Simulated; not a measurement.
# Functionals and the couplings of LiHg (Pm-3m)

Aim: see how the functional changes the couplings of LiHg (Pm-3m) at the wavevectors of a 2×2×2 supercell.

Calculated with an electronic-structure code; DFT PBEsol, scalar-relativistic, plane waves, PAW, in the first sound run; inputs show where later runs differ.

Report form: the programs' logs are mostly left out.

**1. Starting point**

The structure is cubic, space group Pm-3m (No. 221). The conventional cell has a = 3.287 Å, b = 3.287 Å, c = 3.287 Å, α = 90.00°, β = 90.00°, γ = 90.00°. Li has 8 Hg at 2.85 Å nearest. Nearest to Hg lie 8 Li at 2.85 Å. Farther neighbours are not listed.

As a file:

```cif
data_structure
_symmetry_space_group_name_H-M 'Pm-3m'
_symmetry_Int_Tables_number 221
_cell_length_a 3.2870
_cell_length_b 3.2870
_cell_length_c 3.2870
_cell_angle_alpha 90.000
_cell_angle_beta 90.000
_cell_angle_gamma 90.000
_cell_volume 35.51
loop_
_atom_site_label
_atom_site_type_symbol
_atom_site_symmetry_multiplicity
_atom_site_Wyckoff_symbol
_atom_site_fract_x
_atom_site_fract_y
_atom_site_fract_z
_atom_site_occupancy
Li1 Li 1 a 0.00000 0.00000 0.00000 1
Hg1 Hg 1 b 0.50000 0.50000 0.50000 1
```

**2. Relaxing cell and atoms**

The structure is brought to rest under this functional.

Contents of input.yaml:

```yaml
crystal:
  lattice:
    - [3.287, 0.0, 0.0]
    - [0.0, 3.287, 0.0]
    - [0.0, 0.0, 3.287]
  atoms:
    - { symbol: Li, position: [0.0, 0.0, 0.0] }
    - { symbol: Hg, position: [0.5, 0.5, 0.5] }
kpoints:
  mp_grid: { grid: [10, 10, 10] }
hamiltonian:
  xc: pbesol
scf:
  occupations: { method: gaussian, width: 0.1 }
output:
  forces: true
  stress: true
  eigenvalues: true
  write_density: true
  write_potential: true
  elf: true
  volumetric_format: npy
relax:
  adjacent_minimum: "off"
  f_tol: 0.005
  max_steps: 80
  cell: { stress_tol: 0.05 }
```

On the command line:

```bash
$ dft run input.yaml --threads 8 --pin off --max-ram 20480MiB --backend cpu --events-out ev --progress --plain --runs-dir out
```

Elapsed: 1.4 s, on 8 threads of Arm Neoverse V2, shared host; peak memory 0.35 GiB; 7.2 s of CPU time.

The steps of the relaxation:

```csv
step,energy less that of the first step (eV),largest force component (eV/Å),pressure (GPa),volume (Å³)
1,0.0000,0.0000,-1.25,35.51
2,-0.0043,0.0000,0.55,33.93
3,-0.0049,0.0000,-0.04,34.40
4,-0.0047,0.0000,-0.04,34.40
```

The log counts 1 steps on a newly chosen plane-wave basis, not all of them marked here; energy and pressure can jump at such steps.

```csv
"conventional cell, symmetrised",before,after,change
a (Å),3.287,3.252,-1.1 %
b (Å),3.287,3.252,-1.1 %
c (Å),3.287,3.252,-1.1 %
volume (Å³/atom),17.76,17.20,-3.1 %
```

Final coordinates:

```xyz
2
Lattice="3.2522 0.0000 0.0000 0.0000 3.2522 0.0000 0.0000 0.0000 3.2522" Properties=species:S:1:pos:R:3 pbc="T T T"
Li    0.0000    0.0000    0.0000
Hg    1.6261    1.6261    1.6261
```

Numbers from this step:

| Item | Value |
| --- | --- |
| pressure | -0.04248 GPa |
| volume per atom | 17.20 Å³ |
| metallic on mesh | yes |
| gap on the k-mesh | 0 eV |

Electrostatic potential energy in the ac plane at fractional y = 0.000, with atoms of Li within 0.2 Å of it. With pseudopotentials it is smooth inside the atoms' cores, unlike the true potential.

Ten even steps from '0' (-18 eV) to '9' (14 eV):
```
00147899999987410
01368999999998631
34688999999998864
77889999999999887
88999999999999998
99999999999999999
99999999999999999
99999999999999999
99999999999999999
99999999999999999
99999999999999999
88999999999999998
77889999999999887
34688999999998864
01368999999998631
00147899999987410
00037899999987300
```
Columns run along a (3.3 Å; values clipped at the 3rd and 97th percentile), rows up along c (3.3 Å). Atoms in or near the plane, at fractional coordinates: Li at (0.00, 0.00).

ELF in the ac plane at fractional y = 0.000, with atoms of Li within 0.2 Å of it. It is the smooth field of the valence electrons, not physical close to the nuclei.

Values in units of 1e-1, 14 rows by 14 columns, each cell a mean:
```
9.5 8.8 4.2 0.5 0.5 1.5 1.9 2.0 1.9 1.3 0.4 0.7 5.2 9.2
6.6 4.6 1.3 0.3 0.9 1.9 2.2 2.3 2.2 1.7 0.8 0.3 1.6 5.2
1.2 0.6 0.3 0.7 1.7 2.2 2.4 2.4 2.4 2.2 1.5 0.6 0.3 0.7
0.3 0.5 0.9 1.6 2.2 2.4 2.4 2.4 2.4 2.4 2.1 1.5 0.8 0.4
1.1 1.3 1.8 2.2 2.4 2.3 2.3 2.3 2.3 2.4 2.4 2.2 1.7 1.3
1.8 1.9 2.2 2.4 2.4 2.3 2.2 2.2 2.2 2.3 2.4 2.4 2.2 1.9
1.9 2.1 2.3 2.4 2.3 2.3 2.2 2.2 2.2 2.3 2.4 2.4 2.3 2.0
1.8 2.0 2.2 2.4 2.4 2.3 2.2 2.2 2.2 2.3 2.4 2.4 2.2 1.9
1.3 1.5 2.0 2.3 2.4 2.3 2.3 2.3 2.3 2.3 2.4 2.2 1.9 1.5
0.4 0.6 1.0 1.8 2.3 2.4 2.4 2.3 2.4 2.4 2.2 1.7 0.9 0.5
0.8 0.5 0.3 0.8 1.8 2.3 2.4 2.4 2.4 2.2 1.6 0.7 0.3 0.5
5.5 3.7 1.0 0.3 1.0 2.0 2.2 2.3 2.2 1.8 0.9 0.3 1.3 4.2
9.4 8.3 3.7 0.5 0.6 1.5 2.0 2.1 1.9 1.3 0.5 0.6 4.6 8.8
9.9 9.4 5.5 0.8 0.4 1.3 1.8 1.9 1.8 1.1 0.3 1.2 6.6 9.5
```
Columns run along a (3.3 Å), rows up along c (3.3 Å). Atoms in or near the plane, at fractional coordinates: Li at (0.00, 0.00).

Valence density in the ac plane at fractional y = 0.000, with atoms of Li within 0.2 Å of it. It is the smooth field of the valence electrons, not physical close to the nuclei.

Values in e/Å³, 14 rows by 14 columns, each cell a mean:
```
6.0 3.6 1.0 0.1 0.1 0.1 0.1 0.1 0.1 0.1 0.1 0.2 1.2 4.2
1.9 1.1 0.3 0.1 0.1 0.1 0.1 0.1 0.1 0.1 0.1 0.1 0.3 1.2
0.2 0.2 0.1 0.1 0.1 0.1 0.1 0.1 0.1 0.1 0.1 0.1 0.1 0.2
0.1 0.1 0.1 0.1 0.1 0.1 0.1 0.1 0.1 0.1 0.1 0.1 0.1 0.1
0.1 0.1 0.1 0.1 0.1 0.1 0.1 0.1 0.1 0.1 0.1 0.1 0.1 0.1
0.1 0.1 0.1 0.1 0.1 0.1 0.2 0.2 0.2 0.1 0.1 0.1 0.1 0.1
0.1 0.1 0.1 0.1 0.1 0.1 0.2 0.2 0.2 0.1 0.1 0.1 0.1 0.1
0.1 0.1 0.1 0.1 0.1 0.1 0.2 0.2 0.2 0.1 0.1 0.1 0.1 0.1
0.1 0.1 0.1 0.1 0.1 0.1 0.1 0.1 0.1 0.1 0.1 0.1 0.1 0.1
0.1 0.1 0.1 0.1 0.1 0.1 0.1 0.1 0.1 0.1 0.1 0.1 0.1 0.1
0.2 0.1 0.1 0.1 0.1 0.1 0.1 0.1 0.1 0.1 0.1 0.1 0.1 0.1
1.5 0.8 0.2 0.1 0.1 0.1 0.1 0.1 0.1 0.1 0.1 0.1 0.3 1.0
5.3 3.2 0.8 0.1 0.1 0.1 0.1 0.1 0.1 0.1 0.1 0.2 1.1 3.6
8.6 5.3 1.5 0.2 0.1 0.1 0.1 0.1 0.1 0.1 0.1 0.2 1.9 6.0
```
Columns run along a (3.3 Å), rows up along c (3.3 Å). Atoms in or near the plane, at fractional coordinates: Li at (0.00, 0.00).

The largest force is now zero by symmetry and the largest stress component 0.042 GPa, small enough for phonons.

**3. Couplings from displaced supercells: Gaussian smearing of 0.3 eV**

Displaced supercells give the couplings at their own wavevectors under any functional, without linear response.

Contents of input.yaml:

```yaml
crystal:
  lattice:
    - [3.2522227222, 0.0, 0.0]
    - [0.0, 3.2522227222, 0.0]
    - [0.0, 0.0, 3.2522227222]
  atoms:
    - { symbol: Li, position: [0.0, 0.0, 0.0] }
    - { symbol: Hg, position: [0.5, 0.5, 0.5] }
kpoints:
  mp_grid: { grid: [8, 8, 8] }
hamiltonian:
  xc: pbesol
scf:
  occupations: { method: gaussian, width: 0.3 }
output:
  eigenvalues: true
phonons:
  method: fd
  supercell: [2, 2, 2]
  temperatures: { t_max: 1000, t_step: 50 }
  qpath:
    path:
      - [[0.0, 0.0, 0.0], [0.0, 0.5, 0.0], [0.5, 0.5, 0.0], [0.0, 0.0, 0.0], [0.5, 0.5, 0.5], [0.0, 0.5, 0.0]]
      - [[0.5, 0.5, 0.5], [0.5, 0.5, 0.0]]
    npoints: 10
  commensurate_couplings: { mesh: [16, 16, 16] }
```

Wall time 16 s (8 threads); peak memory 1.8 GiB.

Numbers from this step:

| Property | Result |
| --- | --- |
| zero point energy | 0.06543 eV/cell |
| share of imaginary modes in the plain interpolation between solved wavevectors | 0 |
| highest frequency, solved or plainly interpolated | 324.1 cm⁻¹ |
| Debye temperature (second moment) | 404 K |

At the supercell's wavevectors; few wavevectors, no converged lambda. Couplings at the supercell's wavevectors:

```csv
channel,q1,q2,q3,star,mode,omega (meV),"lambda, width 0.196 eV","lambda, width 0.393 eV","<D²> (eV/Å)², width 0.196 eV","<D²> (eV/Å)², width 0.393 eV"
1,0,0,0,1,4,34.67,3.62e-13,6.66e-5,2.94e-13,1.10e-4
1,0,0,0,1,5,34.67,3.62e-13,6.66e-5,2.94e-13,1.10e-4
1,0,0,0,1,6,34.67,3.62e-13,6.66e-5,2.94e-13,1.10e-4
1,0,0,0.5,3,1,6.571,1.32e-4,0.01823,3.70e-4,0.08232
1,0,0,0.5,3,2,6.571,1.32e-4,0.01823,3.70e-4,0.08232
1,0,0,0.5,3,3,7.766,0.8029,0.3887,3.147,2.452
1,0,0,0.5,3,4,37.09,6.19e-4,0.003797,0.001915,0.01891
1,0,0,0.5,3,5,37.09,6.19e-4,0.003797,0.001915,0.01891
1,0,0,0.5,3,6,37.93,0.4532,0.2024,1.466,1.054
1,0,0.5,0.5,3,1,4.613,0.7833,0.3058,0.5898,0.3992
1,0,0.5,0.5,3,2,4.613,0.7833,0.3058,0.5898,0.3992
1,0,0.5,0.5,3,3,7.031,3.03e-11,5.03e-4,1.00e-10,0.002885
1,0,0.5,0.5,3,4,34.28,0.03646,0.07511,0.09923,0.3545
1,0,0.5,0.5,3,5,39.75,0.03097,0.0185,0.1169,0.1211
1,0,0.5,0.5,3,6,39.75,0.03097,0.0185,0.1169,0.1211
1,0.5,0.5,0.5,1,1,7.85,1.01,0.4315,2.186,2.179
1,0.5,0.5,0.5,1,2,7.85,1.01,0.4315,2.186,2.179
1,0.5,0.5,0.5,1,3,7.85,1.01,0.4315,2.186,2.179
1,0.5,0.5,0.5,1,4,40.18,0.1061,0.0445,0.208,0.2036
1,0.5,0.5,0.5,1,5,40.18,0.1061,0.0445,0.208,0.2036
1,0.5,0.5,0.5,1,6,40.18,0.1061,0.0445,0.208,0.2036
```

At the supercell's wavevectors; few wavevectors, no converged lambda. The same on a denser k mesh:

```csv
channel,q1,q2,q3,star,mode,omega (meV),"lambda, width 0.196 eV","lambda, width 0.393 eV","<D²> (eV/Å)², width 0.196 eV","<D²> (eV/Å)², width 0.393 eV"
1,0,0,0,1,4,34.67,5.29e-6,0.003092,5.56e-6,0.006106
1,0,0,0,1,5,34.67,5.29e-6,0.003092,5.56e-6,0.006106
1,0,0,0,1,6,34.67,5.29e-6,0.003092,5.56e-6,0.006106
1,0,0,0.5,3,1,6.571,0.04102,0.07076,0.2883,0.4805
1,0,0,0.5,3,2,6.571,0.04102,0.07076,0.2883,0.4805
1,0,0,0.5,3,3,7.766,0.3148,0.2292,3.09,2.174
1,0,0,0.5,3,4,37.09,0.002969,0.00677,0.023,0.05069
1,0,0,0.5,3,5,37.09,0.002969,0.00677,0.023,0.05069
1,0,0,0.5,3,6,37.93,0.1935,0.1189,1.568,0.9305
1,0,0.5,0.5,3,1,4.613,0.2346,0.1627,0.3064,0.3425
1,0,0.5,0.5,3,2,4.613,0.2346,0.1627,0.3064,0.3425
1,0,0.5,0.5,3,3,7.031,0.02672,0.02349,0.1533,0.2173
1,0,0.5,0.5,3,4,34.28,0.03076,0.04284,0.1452,0.326
1,0,0.5,0.5,3,5,39.75,0.02225,0.01602,0.1457,0.1691
1,0,0.5,0.5,3,6,39.75,0.02225,0.01602,0.1457,0.1691
1,0.5,0.5,0.5,1,1,7.85,0.187,0.2242,2.112,2.065
1,0.5,0.5,0.5,1,2,7.85,0.187,0.2242,2.112,2.065
1,0.5,0.5,0.5,1,3,7.85,0.187,0.2242,2.112,2.065
1,0.5,0.5,0.5,1,4,40.18,0.02023,0.0245,0.2071,0.2045
1,0.5,0.5,0.5,1,5,40.18,0.02023,0.0245,0.2071,0.2045
1,0.5,0.5,0.5,1,6,40.18,0.02023,0.0245,0.2071,0.2045
```

Among the solved wavevectors the lowest mode, translations apart, is 37.2 cm⁻¹, so these are real on this k mesh.

**4. Couplings at the supercell's wavevectors: HSE06 at the same cell, Gaussian smearing of 0.4 eV**

This step: DFT HSE06, scalar-relativistic, plane waves, PAW.

input.yaml, the sections that differ from step 3:

```yaml
kpoints:
  mp_grid: { grid: [6, 6, 6] }
hamiltonian:
  xc: hse06
scf:
  occupations: { method: gaussian, width: 0.4 }
phonons:
  method: fd
  supercell: [2, 2, 2]
  temperatures: { t_max: 1000, t_step: 50 }
  qpath:
    path:
      - [[0.0, 0.0, 0.0], [0.0, 0.5, 0.0], [0.5, 0.5, 0.0], [0.0, 0.0, 0.0], [0.5, 0.5, 0.5], [0.0, 0.5, 0.0]]
      - [[0.5, 0.5, 0.5], [0.5, 0.5, 0.0]]
    npoints: 10
  commensurate_couplings: {}
# crystal, output: as in step 3
```

The job ended after 2.8 min (8 threads; peak memory 3.5 GiB; 20 min of CPU time).

Numbers from this step:

| Quantity | Value |
| --- | --- |
| zero point energy | 0.06715 eV/cell |
| highest frequency, solved or plainly interpolated | 331.4 cm⁻¹ |
| Debye temperature (second moment) | 409 K |

At the supercell's wavevectors; few wavevectors, no converged lambda. Couplings at the supercell's wavevectors:

```csv
channel,q1,q2,q3,star,mode,omega (meV),"lambda, width 0.262 eV","lambda, width 0.524 eV","<D²> (eV/Å)², width 0.262 eV","<D²> (eV/Å)², width 0.524 eV",hybrid_lambda_w1,parent_lambda_w1,hybrid_lambda_w2,parent_lambda_w2
1,0,0,0,1,4,35.71,4.91e-10,5.67e-4,6.48e-10,0.001466,1.62e-9,1.15e-9,7.38e-4,5.23e-4
1,0,0,0,1,5,35.71,4.91e-10,5.67e-4,6.48e-10,0.001466,1.62e-9,1.15e-9,7.38e-4,5.23e-4
1,0,0,0,1,6,35.71,4.91e-10,5.67e-4,6.48e-10,0.001466,1.62e-9,1.15e-9,7.38e-4,5.23e-4
1,0,0,0.5,3,1,6.958,0.1622,0.07334,0.4788,0.4574,0.1639,0.1366,0.07617,0.06468
1,0,0,0.5,3,2,6.958,0.1622,0.07334,0.4788,0.4574,0.1639,0.1366,0.07617,0.06468
1,0,0,0.5,3,3,8.572,0.6182,0.2546,2.77,2.411,0.6245,0.4377,0.267,0.1886
1,0,0,0.5,3,4,37.77,0.02668,0.015,0.0803,0.09537,0.02652,0.02204,0.01457,0.01185
1,0,0,0.5,3,5,37.77,0.02668,0.015,0.0803,0.09537,0.02652,0.02204,0.01457,0.01185
1,0,0,0.5,3,6,38.59,0.2323,0.09928,0.7297,0.6591,0.2346,0.1757,0.1082,0.0816
1,0,0.5,0.5,3,1,5.573,0.6941,0.3582,0.7307,0.6687,0.7219,0.5203,0.3687,0.2685
1,0,0.5,0.5,3,2,5.573,0.6941,0.3582,0.7307,0.6687,0.7219,0.5203,0.3687,0.2685
1,0,0.5,0.5,3,3,7.535,0.005845,0.06653,0.02122,0.4283,0.00195,0.001742,0.04865,0.04348
1,0,0.5,0.5,3,4,33.83,0.349,0.1852,0.8841,0.8318,0.337,0.2485,0.1783,0.1315
1,0,0.5,0.5,3,5,39.47,0.1484,0.0759,0.5277,0.4785,0.1498,0.1032,0.07564,0.05234
1,0,0.5,0.5,3,6,39.47,0.1484,0.0759,0.5277,0.4785,0.1498,0.1032,0.07564,0.05234
1,0.5,0.5,0.5,1,1,9.509,1.23e-4,0.05815,2.569,2.782,9.45e-4,7.47e-4,0.09317,0.07472
1,0.5,0.5,0.5,1,2,9.509,1.23e-4,0.05815,2.569,2.782,9.45e-4,7.47e-4,0.09317,0.07472
1,0.5,0.5,0.5,1,3,9.509,1.23e-4,0.05815,2.569,2.782,9.45e-4,7.47e-4,0.09317,0.07472
1,0.5,0.5,0.5,1,4,41.09,2.14e-5,0.01128,0.2873,0.3487,1.61e-4,1.17e-4,0.01827,0.01379
1,0.5,0.5,0.5,1,5,41.09,2.14e-5,0.01128,0.2873,0.3487,1.61e-4,1.17e-4,0.01827,0.01379
1,0.5,0.5,0.5,1,6,41.09,2.14e-5,0.01128,0.2873,0.3487,1.61e-4,1.17e-4,0.01827,0.01379
```

Among the solved wavevectors the lowest mode, translations apart, is 44.9 cm⁻¹, so these are real on this k mesh.

**5. Summary of results**

```yaml
phonon_run_of_the_rows_without_a_label_of_their_own: PBEsol, supercell 2×2×2, k 8×8×8, scattering 16×16×16
softest_mode_on_the_q_mesh: 37.2 cm⁻¹ at q = (0.5, 0, 0.5)
highest_frequency_solved_or_plainly_interpolated: 324 cm⁻¹
mean_coupling_lambda_at_the_supercell_s_wavevectors_pbesol_k_8x8x8_width_0p393_ev: 0.787; 0.504 on the denser mesh 16×16×16
mean_coupling_lambda_at_the_supercell_s_wavevectors_hse06_k_6x6x6_width_0p524_ev: 0.737
```

**Reading.** Couplings at a small supercell's wavevectors rest on few pairs of levels; they show trends and are no converged coupling constant. These means stand on unlike meshes and widths, so they do not show the effect of the functional; a hybrid run's own comparison with its semilocal parent, in its log and table, does. Spin–orbit coupling, left out here, matters for Hg.

[Logs are printed without paths, hosts, clocks, repeated set-up lines and the standing remarks that a program may print on its own settings, such as how far it seeks lower states.]

[Hosts, paths, dates, database ids (printed as entryN), source tags and the programs' standing remarks are cut or masked in the printed files.]
